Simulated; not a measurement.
## KMnF3: parallel and opposed starts

A self-consistent run ends on one state, which hangs on the start. Several orders of KMnF3 are therefore started and their energies compared.

Method: LDA with U = 4 eV on Mn d; plane-wave spin-polarised DFT, collinear, default PAW files, self-consistent single point.

## (1) The starting structure

It takes space group Pm-3m (No. 221, cubic). The conventional cell has a = 4.189 Å, b = 4.189 Å, c = 4.189 Å, α = 90.00°, β = 90.00°, γ = 90.00°. K has 12 F at 2.96 Å nearest. Nearest to Mn lie 6 F at 2.09 Å. F has 2 Mn at 2.09 Å and 4 K at 2.96 Å nearest. Farther neighbours and most contacts between anions are not listed.

## (2) Run 1 (ferro +)

The density is converged from the given moments; the state reached depends on that start.

All moments start parallel, the simplest order.

The input, input.yaml:

```yaml
crystal:
  lattice:
    - [4.1893, 0.0, 0.0]
    - [0.0, 4.1893, 0.0]
    - [0.0, 0.0, 4.1893]
  atoms:
    - { symbol: K, position: [0.5, 0.5, 0.5] }
    - { symbol: Mn, position: [0.0, 0.0, 0.0], spin: 4.5 }
    - { symbol: F, position: [0.5, 0.0, 0.0] }
    - { symbol: F, position: [0.0, 0.5, 0.0] }
    - { symbol: F, position: [0.0, 0.0, 0.5] }
magnetization:
  spin_polarized: true
kpoints:
  mp_grid: { grid: [6, 6, 6] }
hamiltonian:
  xc: lda
  hubbard:
    sites: [{ species: Mn, l: d, u_eff: 4.0 }]
    projectors: ortho-atomic
scf:
  occupations: { method: fermi_dirac, width: 0.1 }
checkpoint:
  write: ground.run
  compress: false
  write_wavefunctions: false
  write_every: 100000
```

Command:

```bash
> dft run input.yaml --threads 4 --pin off --max-ram 8192MiB --backend cpu --events-out ev --progress --plain --runs-dir out
```

Numbers of over 12 decimals in the logs are rounded to 6 here.

Output:

```text
Engine: dft, aarch64-unknown-linux-gnu
Pseudopotentials: kind: paw
Pseudopotential: K, paw, valence charge 9, recommended cutoff 420 eV (normal), K.paw
Pseudopotential: Mn, paw, valence charge 15, recommended cutoff 420 eV (normal), Mn.paw
Pseudopotential: F, paw, valence charge 7, recommended cutoff 420 eV (normal), F.paw
Functional definition: SPW92
  exchange = slater_x
  correlation = pw_c
Crystal: 5 atoms, lattice volume = 73.523 Å³
Basis set: ecut = 420 eV, 1419 PW (Γ)
Bands: 30, of which v1, the nominal top of the filled ones, is band 23 counted from 1 (22 counted from 0)
Symmetry: 48 space group operations
Space group: Pm-3m (ITA 221), of the structure as read, at distance tolerance 4.2e-5 Å
Magnetic group: BNS 221.92 (UNI 1594), of the structure as read, at distance tolerance 4.2e-5 Å
k-points: 20 of 216
Non-local potential: K, projectors of the file, l = 0: 3, l = 1: 2, l = 2: 2
Non-local potential: Mn, projectors of the file, l = 0: 3, l = 1: 2, l = 2: 3, l = 3: 1
Non-local potential: F, projectors of the file, l = 0: 2, l = 1: 2, l = 2: 1
PAW form: soft (Blöchl's): semilocal exchange-correlation on the pseudo side does not see the compensation charge
PAW frozen core: K, regenerated for the run's functional, and the local potential with it (the file was generated under x = pbe(κ = 0.804, μ = 0.219515), c = pbe(β = 0.066725))
PAW frozen core: Mn, regenerated for the run's functional, and the local potential with it (the file was generated under x = pbe(κ = 0.804, μ = 0.219515), c = pbe(β = 0.066725))
PAW frozen core: F, regenerated for the run's functional, and the local potential with it (the file was generated under x = pbe(κ = 0.804, μ = 0.219515), c = pbe(β = 0.066725))
PAW one-centre angular grid: K, 110 points (default); XC on 64 Gauss nodes
PAW one-centre angular grid: Mn, 590 points (default); XC on 64 Gauss nodes
PAW one-centre angular grid: F, 110 points (default); XC on 64 Gauss nodes
Initial density: superposition of atomic densities (chi_scale 0.1, normalization cell, long waves kept (reshape's long-wave potential 0.00 eV rms))
Starting moments: Σ|m| = 4.5 μB on 1 of 5 sites
Initial wavefunctions: pseudopotential atomic-orbital guess
Functional: x = slater, c = lda
SCF iter   1: F=—  HF=-7738.071863 eV  |F-HF|=—  |Δ(HF+E_count)|=         —  Δρ=4.22e-1 (↑1.79e-1 ↓4.22e-1)  dr2=2.47e2  dr2_m=1.39e1  M=1.888 μB ∫|m|=1.888 μB  β_m=0.30  ethr=3.10e-3  ⟨swp⟩=6.0  Hψ=5101  notcnv=0
preconditioner: auto → Kerker (q_TF=auto, 2.514 Å⁻¹)  [metal: Δε(μ)=0.009 eV  Ē_g=12.944 eV  σ=0.100 eV  W_gap=0.02  n_scr=18 (ndim 8)  ℏωp=25.6 eV  f_vac=0.013  D(μ)=9.40/eV (n_scr^D=146)]
spin=Collinear: Kerker preconditioning applied to the charge; magnetization (m = ρ↑ − ρ↓) channel mixes plain (no charge-response kernel on spin).
SCF iter   2: F=—  HF=-7722.609809 eV  |F-HF|=—  |Δ(HF+E_count)|=    1.55e1  Δρ=9.90e-2 (↑5.91e-2 ↓9.90e-2)  dr2=6.14e0  dr2_m=1.76e0  M=4.999 μB ∫|m|=4.999 μB  β_m=1.00  ethr=3.10e-3  ⟨swp⟩=4.5  Hψ=4059  notcnv=0  defer=41
preconditioner: auto → Resta (q_TF=auto, 2.514 Å⁻¹)  ε∞=4.6  [insulator: Δε(μ)=0.281 eV  Ē_g=12.303 eV  σ=0.100 eV  W_gap=0.54  n_scr=18 (ndim 8)  ℏωp=23.3 eV  f_vac=0.007  D(μ)=0.06/eV (n_scr^D=0)  ε∞_Penn≈4.6]
spin=Collinear: Resta preconditioning applied to the charge; magnetization (m = ρ↑ − ρ↓) channel mixes plain (no charge-response kernel on spin).
SCF iter   3: F=—  HF=-7721.183683 eV  |F-HF|=—  |Δ(HF+E_count)|=    1.43e0  Δρ=3.75e-2 (↑2.95e-2 ↓3.75e-2)  dr2=1.87e0  dr2_m=3.33e-2  M=5.000 μB ∫|m|=5.001 μB  β_m=1.00  ethr=3.10e-3  ⟨swp⟩=3.3  Hψ=2827  notcnv=0  defer=43
SCF iter   4: F=—  HF=-7721.450176 eV  |F-HF|=—  |Δ(HF+E_count)|=   2.66e-1  Δρ=1.78e-2 (↑1.78e-2 ↓1.04e-2)  dr2=2.99e-1  dr2_m=6.25e-2  M=5.000 μB ∫|m|=5.001 μB  β_m=0.30  ethr=3.10e-3  ⟨swp⟩=3.4  Hψ=2851  notcnv=0  defer=56
Mixer restart at iter 4: flushing history
spin-set hold released at iteration 4 (site moments contracting): the magnetisation degrees of freedom join the quasi-Newton model from the next iteration; the mixer history was flushed
SCF iter   5: F=—  HF=-7721.679763 eV  |F-HF|=—  |Δ(HF+E_count)|=   2.30e-1  Δρ=8.33e-3 (↑8.33e-3 ↓6.69e-3)  dr2=9.61e-2  dr2_m=2.36e-2  M=5.000 μB ∫|m|=5.001 μB  β_m=0.55  ethr=6.64e-4  ⟨swp⟩=2.8  Hψ=2286  notcnv=0  defer=46
SCF iter   6: F=—  HF=-7721.963876 eV  |F-HF|=—  |Δ(HF+E_count)|=   2.84e-1  Δρ=4.30e-3 (↑4.30e-3 ↓3.22e-3)  dr2=2.73e-2  dr2_m=3.83e-3  M=5.000 μB ∫|m|=5.001 μB  β_m=0.58  ethr=2.14e-4  ⟨swp⟩=2.9  Hψ=2490  notcnv=0  defer=46
SCF iter   7: F=—  HF=-7721.965175 eV  |F-HF|=—  |Δ(HF+E_count)|=   1.30e-3  Δρ=1.00e-3 (↑1.00e-3 ↓9.86e-4)  dr2=4.03e-3  dr2_m=1.69e-4  M=5.000 μB ∫|m|=5.001 μB  β_m=0.79  ethr=6.07e-5  ⟨swp⟩=2.1  Hψ=2064  notcnv=0  defer=46
SCF iter   8: F=—  HF=-7721.964223 eV  |F-HF|=—  |Δ(HF+E_count)|=   9.52e-4  Δρ=6.25e-4 (↑6.25e-4 ↓4.66e-4)  dr2=7.18e-4  dr2_m=3.44e-5  M=5.000 μB ∫|m|=5.001 μB  β_m=0.73  ethr=8.95e-6  ⟨swp⟩=2.3  Hψ=1857  notcnv=0  defer=46
SCF iter   9: F=—  HF=-7721.963953 eV  |F-HF|=—  |Δ(HF+E_count)|=   2.70e-4  Δρ=1.42e-4 (↑1.38e-4 ↓1.42e-4)  dr2=6.42e-5  dr2_m=1.68e-6  M=5.000 μB ∫|m|=5.001 μB  β_m=0.87  ethr=1.60e-6  ⟨swp⟩=2.0  Hψ=1885  notcnv=0  defer=46
SCF iter  10: F=—  HF=-7721.963932 eV  |F-HF|=—  |Δ(HF+E_count)|=   2.10e-5  Δρ=2.28e-5 (↑2.21e-5 ↓2.28e-5)  dr2=8.91e-7  dr2_m=1.76e-7  M=5.000 μB ∫|m|=5.001 μB  β_m=0.93  ethr=1.43e-7  ⟨swp⟩=2.7  Hψ=2045  notcnv=0  defer=46
SCF iter  11: F=—  HF=-7721.963933 eV  |F-HF|=—  |Δ(HF+E_count)|=   3.93e-7  Δρ=6.54e-6 (↑6.54e-6 ↓4.92e-6)  dr2=1.05e-7  dr2_m=1.32e-9  M=5.000 μB ∫|m|=5.001 μB  β_m=0.97  ethr=1.98e-9  ⟨swp⟩=2.4  Hψ=1909  notcnv=0  defer=46
SCF iter  12: F=-7721.963933 eV  HF=-7721.963933 eV  |F-HF|=1.43e-9  |Δ(HF+E_count)|=   2.32e-8  Δρ=2.16e-6 (↑2.16e-6 ↓9.99e-7)  dr2=4.54e-9  dr2_m=5.52e-10  M=5.000 μB ∫|m|=5.001 μB  ethr=2.22e-10  ⟨swp⟩=7.8  Hψ=4026  notcnv=0
SCF 1 converged in 12 iterations: F = -7721.963933 eV  dr2 = 4.54e-9
  greatest PAW one-centre occupation: 1.006 electrons in one spin orbital (limit 2), on the Mn atom at site 1 (counted from 0), in its partial waves of l = 1
SCF converged after 12 iterations
Magnetization: 5.0000 μB (25.0000 up, 20.0000 down)
Absolute magnetization: 5.0010 μB (∫|ρ↑−ρ↓|, with the PAW one-centre terms)
Spin contamination: 0.0032 ħ² per cell (⟨S²⟩ above its minimum at these occupations)
Per-site moments (μB) at R_I (Å): [(0.00052728, 1.221942), (4.195286, 0.864043), (0.058154, 0.864043), (0.058154, 0.864043), (0.058154, 0.864043)]
Free energy (F): -7721.963933 eV
Harris-Foulkes:  -7721.963933 eV  (|F-HF|=1.43e-9)
Internal energy: -7721.963932 eV  (E = F + TS)
E sigma→0 (E₀):  -7721.963932 eV
Entropy (-TS):   -0.000001 eV (-0.000 meV/atom)
Fermi energy:    7.046796 eV
--- Per-component energies (eV) ---
  E_band       = -542.872231
  E_kinetic    = 1166.394220
  E_local      = -4952.903639  (includes V_loc(G=0)·N_el)
  E_nonlocal   = 502.832911
  E_hartree    = 1949.389357
  E_xc         = -475.816937
  E_vxc        = -606.491522  (∫ρ·V_xc dr)
  E_hubbard    = 0.499955  (on-site DFT+U / exact-exchange correction)
  E_vhub       = -9.482461  (the Hubbard potential's part of the band-sum identity)
  E_paw        = -2555.657739  (= ΣΔE_a)
  E_vpaw       = -542.007023  (= ΣTr[D̂ρ^β])
  E_aug_tail   = 0.006032  (compensation charges beyond the density's cutoff)
  E_ewald      = -3357.689299
  E_core_change = 0.981208  (= ΣΔE_core)
  E_smearing   = -0.000001  (= −TS)
  E_closure    = -0.000000  (closes the sum)
  Σ components = -7721.963933   (vs F -7721.963933, Δ=0.00e0)
Occupation matrices written to <dir>
```

Run time: 2.5 s. Hardware: 4 threads of Arm Neoverse V2, shared host; peak memory 0.45 GiB.

Site moment by atom:

| atom | site moment (μB) |
| --- | --- |
| K1 | 0.00 |
| Mn2 | 4.20 |
| F3 | 0.06 |
| F4 | 0.06 |
| F5 | 0.06 |

The run ends ferromagnetic, with moments up to 4.20 μB.

## (3) Order 2, typed as antiferro q=(1/2,1/2,1/2) +−

Wavevectors q are in fractions of the reciprocal vectors of the first cell as typed.

Opposed moments come next; the k mesh has the same density, so that energies compare.

The shells start from the occupation matrices of the lowest run so far, in the hope that the orders share one orbital state.

The cell is doubled to 10 atoms to hold this order.

The input, input.yaml:

```yaml
crystal:
  lattice:
    - [8.3786, 0.0, 0.0]
    - [4.1893, 4.1893, 0.0]
    - [4.1893, 0.0, 4.1893]
  atoms:
    - { symbol: K, position: [0.75, 0.5, 0.5] }
    - { symbol: K, position: [0.25, 0.5, 0.5] }
    - { symbol: Mn, position: [0.0, 0.0, 0.0], spin: 4.5 }
    - { symbol: Mn, position: [0.5, 0.0, 0.0], spin: -4.5 }
    - { symbol: F, position: [0.25, 0.0, 0.0] }
    - { symbol: F, position: [0.75, 0.0, 0.0] }
    - { symbol: F, position: [0.75, 0.5, 0.0] }
    - { symbol: F, position: [0.25, 0.5, 0.0] }
    - { symbol: F, position: [0.75, 0.0, 0.5] }
    - { symbol: F, position: [0.25, 0.0, 0.5] }
magnetization:
  spin_polarized: true
kpoints:
  mp_grid: { grid: [3, 6, 6] }
hamiltonian:
  xc: lda
  hubbard:
    occupation_matrices:
      a1_more:
        matrix:
          - [0.9953, 0.0, 0.0, 0.0, 0.0]
          - [0.0, 0.998, 0.0, 0.0, 0.0]
          - [0.0, 0.0, 0.998, 0.0, 0.0]
          - [0.0, 0.0, 0.0, 0.9953, 0.0]
          - [0.0, 0.0, 0.0, 0.0, 0.998]
      a1_less:
        matrix:
          - [0.082, 0.0, 0.0, 0.0, 0.0]
          - [0.0, 0.0299, 0.0, 0.0, 0.0]
          - [0.0, 0.0, 0.0299, 0.0, 0.0]
          - [0.0, 0.0, 0.0, 0.082, 0.0]
          - [0.0, 0.0, 0.0, 0.0, 0.0299]
    sites:
      - { site: 2, l: d, u_eff: 4.0, starting_ns: [{ spin: up, occupation_matrix: a1_more }, { spin: down, occupation_matrix: a1_less }] }
      - { site: 3, l: d, u_eff: 4.0, starting_ns: [{ spin: up, occupation_matrix: a1_less }, { spin: down, occupation_matrix: a1_more }] }
    projectors: ortho-atomic
scf:
  occupations: { method: fermi_dirac, width: 0.1 }
  lower_state_search: "off"
checkpoint:
  write: ground.run
  compress: false
  write_wavefunctions: false
  write_every: 100000
output:
  write_density: true
  write_potential: true
  elf: true
  volumetric_format: npy
```

Output:

```text
[...]
Crystal: 10 atoms, lattice volume = 147.046 Å³
Basis set: ecut = 420 eV, 2891 PW (Γ)
Bands: 60, of which v1, the nominal top of the filled ones, is band 45 counted from 1 (44 counted from 0)
Symmetry: 48 space group operations
[...]
k-points: 10 of 108
[...]
Starting moments: Σ|m| = 9 μB on 2 of 10 sites
Starting magnetic order: antiferromagnet; a translation exchanges its spin sublattices: spin-degenerate at every k-point
[...]
SCF iter   1: F=—  HF=-15476.387175 eV  |F-HF|=—  |Δ(HF+E_count)|=         —  Δρ=3.17e-1 (↑3.17e-1 ↓3.17e-1)  dr2=4.76e2  dr2_m=2.53e1  M=0.000 μB ∫|m|=2.434 μB  β_m=0.30  ethr=3.10e-3  ⟨swp⟩=6.3  Hψ=2402  notcnv=0  defer=17
[...]
SCF iter  12: F=-15443.997758 eV  HF=-15443.997758 eV  |F-HF|=1.04e-10  |Δ(HF+E_count)|=   1.46e-9  Δρ=1.18e-6 (↑1.18e-6 ↓1.18e-6)  dr2=3.98e-9  dr2_m=4.51e-10  M=0.000 μB ∫|m|=9.599 μB  ethr=1.05e-10  ⟨swp⟩=1.3  Hψ=1640  notcnv=0
SCF 1 converged in 12 iterations: F = -15443.997758 eV  dr2 = 3.98e-9
[...]
SCF converged after 12 iterations
an eigenvalue changed by more than its tolerance at an iteration that met the thresholds in force, so the SCF went on 1 time: the last check found none over its tolerance
Magnetization: 0.0000 μB (45.0000 up, 45.0000 down)
Absolute magnetization: 9.6032 μB (∫|ρ↑−ρ↓|, with the PAW one-centre terms)
[...]
Per-site moments (μB) at R_I (Å): [(5.3733611903090865e-17, 1.221942), (-5.373361190309107e-17, 1.221942), (4.170620, 0.864043), (-4.170620, 0.864043), (-3.211591965017485e-17, 0.864043), (4.443706900023549e-16, 0.864043), (-7.941979327727794e-18, 0.864043), (7.941979327727563e-18, 0.864043), (2.2027160448253896e-17, 0.864043), (-2.202716044825404e-17, 0.864043)]
Free energy (F): -15443.997758 eV
[...]
Internal energy: -15443.997758 eV  (E = F + TS)
E sigma→0 (E₀):  -15443.997758 eV
Fermi energy:    6.668294 eV
[...]
--- Specified on-site occupations, and those of the state reported ---
  electrons in the specified blocks: 10.4766 specified, 10.5087 found
  site 2 (l=d) ↓: largest change of an orbital's occupation 0.0070; electrons 0.2537 specified, 0.2703 found; spectral distance 0.0101
  site 3 (l=d) ↑: largest change of an orbital's occupation 0.0070; electrons 0.2537 specified, 0.2703 found; spectral distance 0.0101
[...]
--- Band table (eV; the first three rows and the last of 20) ---
  k-point 0 ↑: bands = [... 41 lower, 2.9898, 2.9898, 4.4970, 4.4970, 8.2888, 10.3301, 10.3301, 10.3301, ... 11 higher]
  k-point 1 ↑: bands = [... 41 lower, 3.0974, 3.0974, 4.4980, 4.5148, 8.7353, 10.3280, 10.3280, 10.3387, ... 11 higher]
  k-point 2 ↑: bands = [... 41 lower, 3.2574, 3.2574, 4.3353, 4.4993, 9.7461, 10.3558, 10.3621, 10.3621, ... 11 higher]
  k-point 9 ↓: bands = [... 41 lower, 3.1896, 3.2174, 4.4858, 4.5715, 10.2698, 10.3448, 10.3528, 10.3784, ... 11 higher]
Occupation matrices written to <dir>
```

Wall time 2.3 s (4 threads); peak memory 0.68 GiB.

Site moment by atom:

| atom | site moment (μB) |
| --- | --- |
| K1 | 0.00 |
| K2 | 0.00 |
| Mn3 | 4.17 |
| Mn4 | -4.17 |
| F5 | 0.00 |
| F6 | 0.00 |
| F7 | 0.00 |
| F8 | 0.00 |
| F9 | 0.00 |
| F10 | 0.00 |

The run ends antiferromagnetic, with moments up to 4.17 μB, 6.99 meV an atom below the first run in free energy.

## (4) Run 3 (antiferro q=(0,1/2,1/2) +−)

The density is converged from the given moments; the state reached depends on that start.

The shells start from the occupation matrices of the lowest run so far, in the hope that the orders share one orbital state.

This order needs a doubled cell of 10 atoms.

This run holds the same structure in another cell (a 8.379 → 4.189 Å, b 5.925 → 8.379 Å, α 60.0 → 45.0°, β 45.0 → 90.0°, γ 45.0 → 90.0°).

The input, input.yaml:

```yaml
crystal:
  lattice:
    - [4.1893, 0.0, 0.0]
    - [0.0, 8.3786, 0.0]
    - [0.0, 4.1893, 4.1893]
  atoms:
    - { symbol: K, position: [0.5, 0.0, 0.5] }
    - { symbol: K, position: [0.5, 0.5, 0.5] }
    - { symbol: Mn, position: [0.0, 0.0, 0.0], spin: 4.5 }
    - { symbol: Mn, position: [0.0, 0.5, 0.0], spin: -4.5 }
    - { symbol: F, position: [0.5, 0.0, 0.0] }
    - { symbol: F, position: [0.5, 0.5, 0.0] }
    - { symbol: F, position: [0.0, 0.25, 0.0] }
    - { symbol: F, position: [0.0, 0.75, 0.0] }
    - { symbol: F, position: [0.0, 0.75, 0.5] }
    - { symbol: F, position: [0.0, 0.25, 0.5] }
magnetization:
  spin_polarized: true
kpoints:
  mp_grid: { grid: [6, 3, 6] }
hamiltonian:
  xc: lda
  hubbard:
    occupation_matrices:
      a1_more:
        matrix:
          - [0.994, 0.0, 0.0, 0.0, 0.0]
          - [0.0, 0.998, 0.0, 0.0, 0.0]
          - [0.0, 0.0, 0.998, 0.0, 0.0]
          - [0.0, 0.0, 0.0, 0.994, 0.0]
          - [0.0, 0.0, 0.0, 0.0, 0.998]
      a1_less:
        matrix:
          - [0.089, 0.0, 0.0, 0.0, 0.0]
          - [0.0, 0.0307, 0.0, 0.0, 0.0]
          - [0.0, 0.0, 0.0307, 0.0, 0.0]
          - [0.0, 0.0, 0.0, 0.089, 0.0]
          - [0.0, 0.0, 0.0, 0.0, 0.0307]
    sites:
      - { site: 2, l: d, u_eff: 4.0, starting_ns: [{ spin: up, occupation_matrix: a1_more }, { spin: down, occupation_matrix: a1_less }] }
      - { site: 3, l: d, u_eff: 4.0, starting_ns: [{ spin: up, occupation_matrix: a1_less }, { spin: down, occupation_matrix: a1_more }] }
    projectors: ortho-atomic
scf:
  occupations: { method: fermi_dirac, width: 0.1 }
  lower_state_search: "off"
checkpoint:
  write: ground.run
  compress: false
  write_wavefunctions: false
  write_every: 100000
```

Output:

```text
[...]
Crystal: 10 atoms, lattice volume = 147.046 Å³
Basis set: ecut = 420 eV, 2871 PW (Γ)
Bands: 60, of which v1, the nominal top of the filled ones, is band 45 counted from 1 (44 counted from 0)
Symmetry: 16 space group operations
[...]
k-points: 24 of 108
[...]
Starting moments: Σ|m| = 9 μB on 2 of 10 sites
[...]
Free energy (F): -15443.976544 eV
[...]
Internal energy: -15443.976544 eV  (E = F + TS)
E sigma→0 (E₀):  -15443.976544 eV
Entropy (-TS):   -0.000000 eV (-0.000 meV/atom)
Fermi energy:    6.909494 eV
[...]
--- Specified on-site occupations, and those of the state reported ---
  electrons in the specified blocks: 10.5042 specified, 10.5002 found
[...]
Occupation matrices written to <dir>
[key lines of the parts left out:]
SCF converged after 13 iterations
Magnetization: 0.0000 μB (45.0000 up, 45.0000 down)
```

Elapsed: 4.7 s, on 4 threads; peak memory 0.82 GiB.

Site moment by atom:

| atom | site moment (μB) |
| --- | --- |
| K1 | 0.00 |
| K2 | 0.00 |
| Mn3 | 4.18 |
| Mn4 | -4.18 |
| F5 | 0.06 |
| F6 | -0.06 |
| F7 | 0.00 |
| F8 | 0.00 |
| F9 | 0.00 |
| F10 | 0.00 |

The run ends antiferromagnetic, with moments up to 4.18 μB, 4.87 meV an atom below the first run in free energy.

[end of part 1 of 2]

[Logs and program files are shortened in this print: banners, set-up blocks, solver, clock and traceback lines can be left out without a mark of their own.]

[Logs are printed without paths, hosts, clocks, repeated set-up lines and the standing remarks that a program may print on its own settings, such as how far it seeks lower states.]

[Hosts, paths, dates, database ids (printed as entryN), source tags and the programs' standing remarks are cut or masked in the printed files.]

[Where a cell is said to come from a database of computed structures, the database is the Materials Project.]
